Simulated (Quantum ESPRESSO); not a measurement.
# BP: the gap against the share of exact exchange, part 2 of 3

Aim: the gap of BP for a series of mixing parameters, and the slope.

Quantum ESPRESSO 7.5; DFT PBE, scalar-relativistic, plane waves, PseudoDojo norm-conserving pseudopotentials, table sr-pbe-0.4.1-standard (the session's first sound run).

So far, gap on the ground-state mesh (eV): step 2 (ground state) 1.25.

### 3. Hybrid run, α = 0.01

A share α of the semilocal exchange (in the screened form, of its short-range part) is replaced by exact exchange; cell, mesh and files are the same in all hybrid runs, which are listed by α.

This step: DFT PBE0-type hybrid, scalar-relativistic, plane waves, PseudoDojo norm-conserving pseudopotentials, table sr-pbe-0.4.1-standard (Quantum ESPRESSO 7.5).

scf.in

```
&control
   calculation = 'scf'
   prefix = 'x'
   outdir = './tmp'
   pseudo_dir = './pseudo'
   tprnfor = .false.
   tstress = .false.
/
&system
   ibrav = 0
   nat = 2
   ntyp = 2
   ecutwfc = 76.0
   input_dft = 'pbe0'
   occupations = 'fixed'
   nbnd = 6
   nqx1 = 4
   nqx2 = 4
   nqx3 = 4
   ecutfock = 114
   exx_fraction = 0.01
/
&electrons
   conv_thr = 1.0d-08
   mixing_beta = 0.7
   electron_maxstep = 100
/
ATOMIC_SPECIES
 B      10.8100  B.upf
 P      30.9738  P.upf
CELL_PARAMETERS angstrom
     0.000000000    2.269000000    2.269000000
     2.269000000    0.000000000    2.269000000
     2.269000000    2.269000000    0.000000000
ATOMIC_POSITIONS crystal
 B      0.000000000   0.000000000   0.000000000
 P      0.750000000   0.750000000   0.750000000
K_POINTS automatic
 4 4 4 0 0 0
```

Run with:

```
OMP_NUM_THREADS=1 mpirun -n 4 pw.x -nk 4 -in scf.in > scf.out
```

The program printed:

```text
[banner, memory and clock lines left out]
Program PWSCF v.7.5

     IMPORTANT: XC functional enforced from input :
     Exchange-correlation= PBE0
                           (   6   4   8   4   0   0   0)
     EXX-fraction              =        0.25
     Any further DFT definition will be discarded
     Please, verify this is what you really want

     EXX fraction changed:   0.01
     Message from routine setup :
     BEWARE: nonlinear core correction is not consistent with hybrid XC
     Message from routine setup:
     using ibrav=0 with symmetry is DISCOURAGED, use correct ibrav instead

     EXX: q-point mesh:     4    4    4
     EXX: setup a grid of 64 q-points centered on each k-point
     (k+q)-points:
   0.0000000   0.0000000   0.0000000         1    1
   0.1767767   0.1767767  -0.1767767         2    1
  -0.3535534  -0.3535534   0.3535534         3    1
  -0.1767767  -0.1767767   0.1767767         2   -1
   0.1767767  -0.1767767   0.1767767         2    4
   0.3535534   0.0000000   0.0000000         4    1
  -0.1767767  -0.5303301   0.5303301         5    1
   0.0000000  -0.3535534   0.3535534         6    1
  -0.3535534   0.3535534  -0.3535534         3    4
  -0.1767767   0.5303301  -0.5303301         5    4
  -0.7071068   0.0000000   0.0000000         7    1
   0.1767767  -0.5303301   0.5303301         5   -4
  -0.1767767   0.1767767  -0.1767767         2   -4
   0.0000000   0.3535534  -0.3535534         6   -1
   0.1767767   0.5303301  -0.5303301         5   -1
  -0.3535534   0.0000000   0.0000000         4   -1
[...]
0.5303301  -0.5303301   0.1767767         5   -9
   0.7071068  -0.3535534   0.0000000         8   -1
   0.1767767   0.5303301   0.5303301         5    2
  -0.3535534   0.0000000  -0.3535534         6    6
   0.0000000   0.0000000  -0.3535534         4   -9
  -0.5303301  -0.5303301   0.1767767         5   12
  -0.3535534  -0.3535534   0.0000000         6  -11
  -0.1767767  -0.1767767  -0.1767767         2    2

     G-vector sticks info

     bravais-lattice index     =            0
     lattice parameter (alat)  =       6.0638  a.u.
     unit-cell volume          =     157.6631 (a.u.)^3
     number of atoms/cell      =            2
     number of atomic types    =            2
     number of electrons       =         8.00
     number of Kohn-Sham states=            6
     kinetic-energy cutoff     =      76.0000  Ry
     charge density cutoff     =     304.0000  Ry
     cutoff for Fock operator  =     114.0000  Ry
     scf convergence threshold =      1.0E-08
     mixing beta               =       0.7000
     number of iterations used =            8  plain     mixing
     Exchange-correlation= PBE0
                           (   6   4   8   4   0   0   0)
     EXX-fraction              =        0.01

     celldm(1)=   6.063849  celldm(2)=   0.000000  celldm(3)=   0.000000
     celldm(4)=   0.000000  celldm(5)=   0.000000  celldm(6)=   0.000000

     crystal axes: (cart. coord. in units of alat)
               a(1) = (   0.000000   0.707107   0.707107 )
               a(2) = (   0.707107   0.000000   0.707107 )
               a(3) = (   0.707107   0.707107   0.000000 )

     reciprocal axes: (cart. coord. in units 2 pi/alat)
               b(1) = ( -0.707107  0.707107  0.707107 )
               b(2) = (  0.707107 -0.707107  0.707107 )
               b(3) = (  0.707107  0.707107 -0.707107 )

     PseudoPot. # 1 for B  read from file:
     ./pseudo/B.upf
     Pseudo is Norm-conserving + core correction, Zval =  3.0
     Using radial grid of 1534 points,  4 beta functions with:
                l(1) =   0
                l(2) =   0
                l(3) =   1
                l(4) =   1

     PseudoPot. # 2 for P  read from file:
     ./pseudo/P.upf
     Pseudo is Norm-conserving + core correction, Zval =  5.0
     Using radial grid of 1298 points,  6 beta functions with:
                l(1) =   0
                l(2) =   0
                l(3) =   1
                l(4) =   1
                l(5) =   2
                l(6) =   2

     atomic species   valence    mass     pseudopotential
     B                 3.00    10.81000     B ( 1.00)
     P                 5.00    30.97380     P ( 1.00)

     24 Sym. Ops. (no inversion) found

   Cartesian axes

     site n.     atom                  positions (alat units)
         1        B      tau(   1) = (   0.0000000   0.0000000   0.0000000  )
         2        P      tau(   2) = (   1.0606602   1.0606602   1.0606602  )

     number of k points=     8
                       cart. coord. in units 2pi/alat
        k(    1) = (   0.0000000   0.0000000   0.0000000), wk =   0.0312500
        k(    2) = (   0.1767767   0.1767767  -0.1767767), wk =   0.2500000
        k(    3) = (  -0.3535534  -0.3535534   0.3535534), wk =   0.1250000
        k(    4) = (   0.3535534   0.0000000   0.0000000), wk =   0.1875000
        k(    5) = (  -0.1767767  -0.5303301   0.5303301), wk =   0.7500000
        k(    6) = (   0.0000000  -0.3535534   0.3535534), wk =   0.3750000
        k(    7) = (  -0.7071068   0.0000000   0.0000000), wk =   0.0937500
        k(    8) = (  -0.7071068   0.3535534   0.0000000), wk =   0.1875000

     Dense  grid:    14163 G-vectors     FFT dimensions: (  36,  36,  36)

     EXX: ACE will be initialized later

     Initial potential from superposition of free atoms

     starting charge       7.9996, renormalised to       8.0000
     Starting wfcs are    8 randomized atomic wfcs

     per-process dynamical memory:    14.0 Mb

     Self-consistent Calculation

     iteration #  1     ecut=    76.00 Ry     beta= 0.70
     Davidson diagonalization with overlap
     ethr =  1.00E-02,  avg # of iterations =  4.6

     total energy              =     -19.74664105 Ry
     estimated scf accuracy    <       0.15395267 Ry

     iteration #  2     ecut=    76.00 Ry     beta= 0.70
     Davidson diagonalization with overlap
     ethr =  1.92E-03,  avg # of iterations =  2.0

     total energy              =     -19.77776128 Ry
     estimated scf accuracy    <       0.02081197 Ry

     iteration #  3     ecut=    76.00 Ry     beta= 0.70
     Davidson diagonalization with overlap
     ethr =  2.60E-04,  avg # of iterations =  1.6

     total energy              =     -19.78091499 Ry
     estimated scf accuracy    <       0.00054703 Ry

     iteration #  4     ecut=    76.00 Ry     beta= 0.70
     Davidson diagonalization with overlap
     ethr =  6.84E-06,  avg # of iterations =  5.5

     total energy              =     -19.78113646 Ry
     estimated scf accuracy    <       0.00021583 Ry

     iteration #  5     ecut=    76.00 Ry     beta= 0.70
     Davidson diagonalization with overlap
     ethr =  2.70E-06,  avg # of iterations =  2.2

     total energy              =     -19.78119284 Ry
     estimated scf accuracy    <       0.00001095 Ry

     iteration #  6     ecut=    76.00 Ry     beta= 0.70
     Davidson diagonalization with overlap
     ethr =  1.37E-07,  avg # of iterations =  2.2

     total energy              =     -19.78119547 Ry
     estimated scf accuracy    <       0.00000003 Ry

     iteration #  7     ecut=    76.00 Ry     beta= 0.70
     Davidson diagonalization with overlap
     ethr =  3.73E-10,  avg # of iterations =  6.6

     total energy              =     -19.78119558 Ry
     estimated scf accuracy    <       0.00000001 Ry

     iteration #  8     ecut=    76.00 Ry     beta= 0.70
     Davidson diagonalization with overlap
     ethr =  1.31E-10,  avg # of iterations =  1.9

     End of self-consistent calculation

          k = 0.0000 0.0000 0.0000 (  1807 PWs)   bands (ev):

    -6.1921   9.2802   9.2802   9.2802  12.6697  12.6697

          k = 0.1768 0.1768-0.1768 (  1778 PWs)   bands (ev):

    -5.0860   4.4285   8.1603   8.1603  13.2710  14.0296

          k =-0.3536-0.3536 0.3536 (  1772 PWs)   bands (ev):

    -2.8655   0.2368   7.5186   7.5186  13.0504  13.9774

          k = 0.3536 0.0000 0.0000 (  1748 PWs)   bands (ev):

    -4.7097   5.5830   6.5412   6.5412  11.0855  14.2205

          k =-0.1768-0.5303 0.5303 (  1762 PWs)   bands (ev):

    -2.4680   1.5749   4.4971   6.0849  11.8028  15.6953

          k = 0.0000-0.3536 0.3536 (  1780 PWs)   bands (ev):

    -3.3668   2.8072   4.0322   7.3405  13.1268  15.6362

          k =-0.7071 0.0000 0.0000 (  1756 PWs)   bands (ev):

    -1.3368   0.6940   5.1568   5.1568  10.6080  10.9298

          k =-0.7071 0.3536 0.0000 (  1768 PWs)   bands (ev):

    -1.0627   1.2226   3.5943   3.8005  14.6021  16.0361

     highest occupied, lowest unoccupied level (ev):     9.2802   10.6080

!    total energy              =     -19.78119558 Ry
     estimated scf accuracy    <          4.3E-10 Ry

     convergence has been achieved in   8 iterations

     Using ACE for calculation of exact exchange

     EXX grid:     3287 G-vectors     FFT dimensions: (  24,  24,  24)
     ACE projected onto     6 (nbndproj) and applied to     6 (nbnd) bands

     EXX: now go back to refine exchange calculation

     per-process dynamical memory:   102.6 Mb

     Self-consistent Calculation

     iteration #  1     ecut=    76.00 Ry     beta= 0.70
     Davidson diagonalization with overlap
     ethr =  1.31E-10,  avg # of iterations =  8.8

     total energy              =     -19.77244740 Ry
     estimated scf accuracy    <       0.00000047 Ry

     iteration #  2     ecut=    76.00 Ry     beta= 0.70
     Davidson diagonalization with overlap
     ethr =  5.92E-09,  avg # of iterations =  1.8

     total energy              =     -19.77244744 Ry
     estimated scf accuracy    <       0.00000005 Ry

     iteration #  3     ecut=    76.00 Ry     beta= 0.70
     Davidson diagonalization with overlap
     ethr =  5.86E-10,  avg # of iterations =  1.8

     End of self-consistent calculation

          k = 0.0000 0.0000 0.0000 (  1807 PWs)   bands (ev):

    -6.2911   9.2502   9.2502   9.2502  12.7047  12.7047

          k = 0.1768 0.1768-0.1768 (  1778 PWs)   bands (ev):

    -5.1802   4.3770   8.1260   8.1260  13.3081  14.0697

          k =-0.3536-0.3536 0.3536 (  1772 PWs)   bands (ev):

    -2.9501   0.1638   7.4803   7.4803  13.0883  14.0164

          k = 0.3536 0.0000 0.0000 (  1748 PWs)   bands (ev):

    -4.8023   5.5356   6.4998   6.4998  11.1147  14.2575

          k =-0.1768-0.5303 0.5303 (  1762 PWs)   bands (ev):

    -2.5506   1.5080   4.4468   6.0406  11.8340  15.7379

          k = 0.0000-0.3536 0.3536 (  1780 PWs)   bands (ev):

    -3.4536   2.7463   3.9802   7.3021  13.1629  15.6847

          k =-0.7071 0.0000 0.0000 (  1756 PWs)   bands (ev):

    -1.4128   0.6203   5.1079   5.1079  10.6353  10.9584

          k =-0.7071 0.3536 0.0000 (  1768 PWs)   bands (ev):

    -1.1373   1.1507   3.5407   3.7481  14.6414  16.0748

     highest occupied, lowest unoccupied level (ev):     9.2502   10.6353

!    total energy              =     -19.77244745 Ry
     estimated scf accuracy    <          2.3E-09 Ry

     convergence has been achieved in   3 iterations

     Using ACE for calculation of exact exchange
     ACE projected onto     6 (nbndproj) and applied to     6 (nbnd) bands

     total energy              =     -19.77244747 Ry
     Harris-Foulkes estimate   =     -19.77244747 Ry
     est. exchange err (dexx)  =       0.00000002 Ry
     - averaged Fock potential =       0.10071968 Ry
     + Fock energy (ACE)       =      -0.05036283 Ry

     EXX: now go back to refine exchange calculation

     per-process dynamical memory:   103.8 Mb

     Self-consistent Calculation

     iteration #  1     ecut=    76.00 Ry     beta= 0.70
     Davidson diagonalization with overlap
     ethr =  5.86E-10,  avg # of iterations =  1.4

     Threshold (ethr) on eigenvalues was too large:
     Diagonalizing with lowered threshold

     Davidson diagonalization with overlap
     ethr =  3.51E-12,  avg # of iterations =  2.6

     End of self-consistent calculation

          k = 0.0000 0.0000 0.0000 (  1807 PWs)   bands (ev):

    -6.2911   9.2501   9.2501   9.2501  12.7048  12.7048

          k = 0.1768 0.1768-0.1768 (  1778 PWs)   bands (ev):

    -5.1802   4.3770   8.1260   8.1260  13.3081  14.0697

          k =-0.3536-0.3536 0.3536 (  1772 PWs)   bands (ev):

    -2.9501   0.1638   7.4802   7.4802  13.0883  14.0164

          k = 0.3536 0.0000 0.0000 (  1748 PWs)   bands (ev):

    -4.8023   5.5355   6.4998   6.4998  11.1148  14.2575

          k =-0.1768-0.5303 0.5303 (  1762 PWs)   bands (ev):

    -2.5506   1.5079   4.4468   6.0406  11.8341  15.7379

          k = 0.0000-0.3536 0.3536 (  1780 PWs)   bands (ev):

    -3.4536   2.7463   3.9802   7.3021  13.1629  15.6847

          k =-0.7071 0.0000 0.0000 (  1756 PWs)   bands (ev):

    -1.4128   0.6203   5.1078   5.1078  10.6353  10.9585

          k =-0.7071 0.3536 0.0000 (  1768 PWs)   bands (ev):

    -1.1373   1.1507   3.5407   3.7481  14.6413  16.0748

     highest occupied, lowest unoccupied level (ev):     9.2501   10.6353

!    total energy              =     -19.77244747 Ry
     estimated scf accuracy    <          3.5E-10 Ry

     convergence has been achieved in   1 iterations

     Using ACE for calculation of exact exchange
     ACE projected onto     6 (nbndproj) and applied to     6 (nbnd) bands
     BEWARE: negative dexx:  -0.894E-09

!!   total energy              =     -19.77244747 Ry
     Harris-Foulkes estimate   =     -19.77244747 Ry
     est. exchange err (dexx)  =          8.9E-10 Ry
     - averaged Fock potential =       0.10072577 Ry
     + Fock energy (ACE)       =      -0.05036293 Ry

     EXX self-consistency reached

     XML data file, charge density, pseudopotentials, collected wavefunctions
```

Elapsed: 12 s, on 4 MPI ranks of AMD EPYC 7571, shared host; peak memory 0.14 GiB.

Numbers from this step:

| Item | Value |
| --- | --- |
| free energy | -269.0179 eV |
| energy per atom | -134.5089 eV |
| gap on the mesh of this run | 1.385 eV |

At α = 0.01 the gap is 1.385 eV.

### 4. Hybrid run, α = 0.05

Against step 3, at the same geometry, the exact exchange changes.

Changes to scf.in since step 3:

```diff
@@ -20,3 +20,3 @@
    ecutfock = 114
-   exx_fraction = 0.01
+   exx_fraction = 0.05
 /
```

The program printed:

```text
[banner, memory and clock lines left out]
Program PWSCF v.7.5

     IMPORTANT: XC functional enforced from input :
     Exchange-correlation= PBE0
                           (   6   4   8   4   0   0   0)
     EXX-fraction              =        0.25
     Any further DFT definition will be discarded
     Please, verify this is what you really want

     EXX fraction changed:   0.05
     Message from routine setup :
     BEWARE: nonlinear core correction is not consistent with hybrid XC
[...]
convergence has been achieved in   1 iterations

     Using ACE for calculation of exact exchange
     ACE projected onto     6 (nbndproj) and applied to     6 (nbnd) bands
     BEWARE: negative dexx:  -0.656E-08

!!   total energy              =     -19.73753188 Ry
     Harris-Foulkes estimate   =     -19.73753188 Ry
     est. exchange err (dexx)  =          6.6E-09 Ry
     - averaged Fock potential =       0.50386804 Ry
     + Fock energy (ACE)       =      -0.25193407 Ry

     EXX self-consistency reached

     XML data file, charge density, pseudopotentials, collected wavefunctions
```

The job ended after 15 s (4 MPI ranks; peak memory 0.14 GiB; 57 s of CPU time).

At α = 0.05 the gap is 1.616 eV, +230 meV from α = 0.01.

### 5. Hybrid run, α = 0.1

The geometry of step 4 again, with the exact exchange changed.

Changes to scf.in since step 4:

```diff
@@ -20,3 +20,3 @@
    ecutfock = 114
-   exx_fraction = 0.05
+   exx_fraction = 0.1
 /
```

The program printed:

```text
[banner, memory and clock lines left out]
Program PWSCF v.7.5

     IMPORTANT: XC functional enforced from input :
     Exchange-correlation= PBE0
                           (   6   4   8   4   0   0   0)
     EXX-fraction              =        0.25
     Any further DFT definition will be discarded
     Please, verify this is what you really want

     EXX fraction changed:   0.10
     Message from routine setup :
     BEWARE: nonlinear core correction is not consistent with hybrid XC
[...]
convergence has been achieved in   1 iterations

     Using ACE for calculation of exact exchange
     ACE projected onto     6 (nbndproj) and applied to     6 (nbnd) bands
     BEWARE: negative dexx:  -0.200E-08

!!   total energy              =     -19.69405739 Ry
     Harris-Foulkes estimate   =     -19.69405739 Ry
     est. exchange err (dexx)  =          2.0E-09 Ry
     - averaged Fock potential =       1.00832302 Ry
     + Fock energy (ACE)       =      -0.50416156 Ry

     EXX self-consistency reached

     XML data file, charge density, pseudopotentials, collected wavefunctions
```

Run time: 20 s. Hardware: 4 MPI ranks; peak memory 0.14 GiB.

At α = 0.1 the gap is 1.907 eV, +291 meV from α = 0.05.

### 6. Hybrid run, α = 0.15

Against step 5, at the same geometry, the exact exchange changes.

Changes to scf.in since step 5:

```diff
@@ -20,3 +20,3 @@
    ecutfock = 114
-   exx_fraction = 0.1
+   exx_fraction = 0.15
 /
```

The program printed:

```text
[banner, memory and clock lines left out]
Program PWSCF v.7.5

     IMPORTANT: XC functional enforced from input :
     Exchange-correlation= PBE0
                           (   6   4   8   4   0   0   0)
     EXX-fraction              =        0.25
     Any further DFT definition will be discarded
     Please, verify this is what you really want

     EXX fraction changed:   0.15
     Message from routine setup :
     BEWARE: nonlinear core correction is not consistent with hybrid XC
[...]
convergence has been achieved in   1 iterations

     Using ACE for calculation of exact exchange
     ACE projected onto     6 (nbndproj) and applied to     6 (nbnd) bands
     BEWARE: negative dexx:  -0.195E-08

!!   total energy              =     -19.65076741 Ry
     Harris-Foulkes estimate   =     -19.65076741 Ry
     est. exchange err (dexx)  =          1.9E-09 Ry
     - averaged Fock potential =       1.51334742 Ry
     + Fock energy (ACE)       =      -0.75667375 Ry

     EXX self-consistency reached

     XML data file, charge density, pseudopotentials, collected wavefunctions
```

Elapsed: 23 s, on 4 MPI ranks; peak memory 0.14 GiB.

At α = 0.15 the gap is 2.201 eV, +294 meV from α = 0.1.

### 7. Hybrid run, α = 0.2

Against step 6, at the same geometry, the exact exchange changes.

Changes to scf.in since step 6:

```diff
@@ -20,3 +20,3 @@
    ecutfock = 114
-   exx_fraction = 0.15
+   exx_fraction = 0.2
 /
```

The program printed:

```text
[banner, memory and clock lines left out]
Program PWSCF v.7.5

     IMPORTANT: XC functional enforced from input :
     Exchange-correlation= PBE0
                           (   6   4   8   4   0   0   0)
     EXX-fraction              =        0.25
     Any further DFT definition will be discarded
     Please, verify this is what you really want

     EXX fraction changed:   0.20
     Message from routine setup :
     BEWARE: nonlinear core correction is not consistent with hybrid XC
[...]
convergence has been achieved in   1 iterations

     Using ACE for calculation of exact exchange
     ACE projected onto     6 (nbndproj) and applied to     6 (nbnd) bands
     BEWARE: negative dexx:  -0.954E-08

!!   total energy              =     -19.60765750 Ry
     Harris-Foulkes estimate   =     -19.60765750 Ry
     est. exchange err (dexx)  =          9.5E-09 Ry
     - averaged Fock potential =       2.01892522 Ry
     + Fock energy (ACE)       =      -1.00946276 Ry

     EXX self-consistency reached

     XML data file, charge density, pseudopotentials, collected wavefunctions
```

Wall time 23 s (4 MPI ranks); peak memory 0.14 GiB; 92 s of CPU time.

At α = 0.2 the gap is 2.498 eV, +297 meV from α = 0.15.

[end of part 2 of 3]

[Launcher and loader lines and one remark on files are left out of these logs.]

[Logs are printed without paths, hosts, clocks, repeated set-up lines and the standing remarks that a program may print on its own settings, such as how far it seeks lower states.]

[Hosts, paths, dates, database ids (printed as entryN), source tags and the programs' standing remarks are cut or masked in the printed files.]
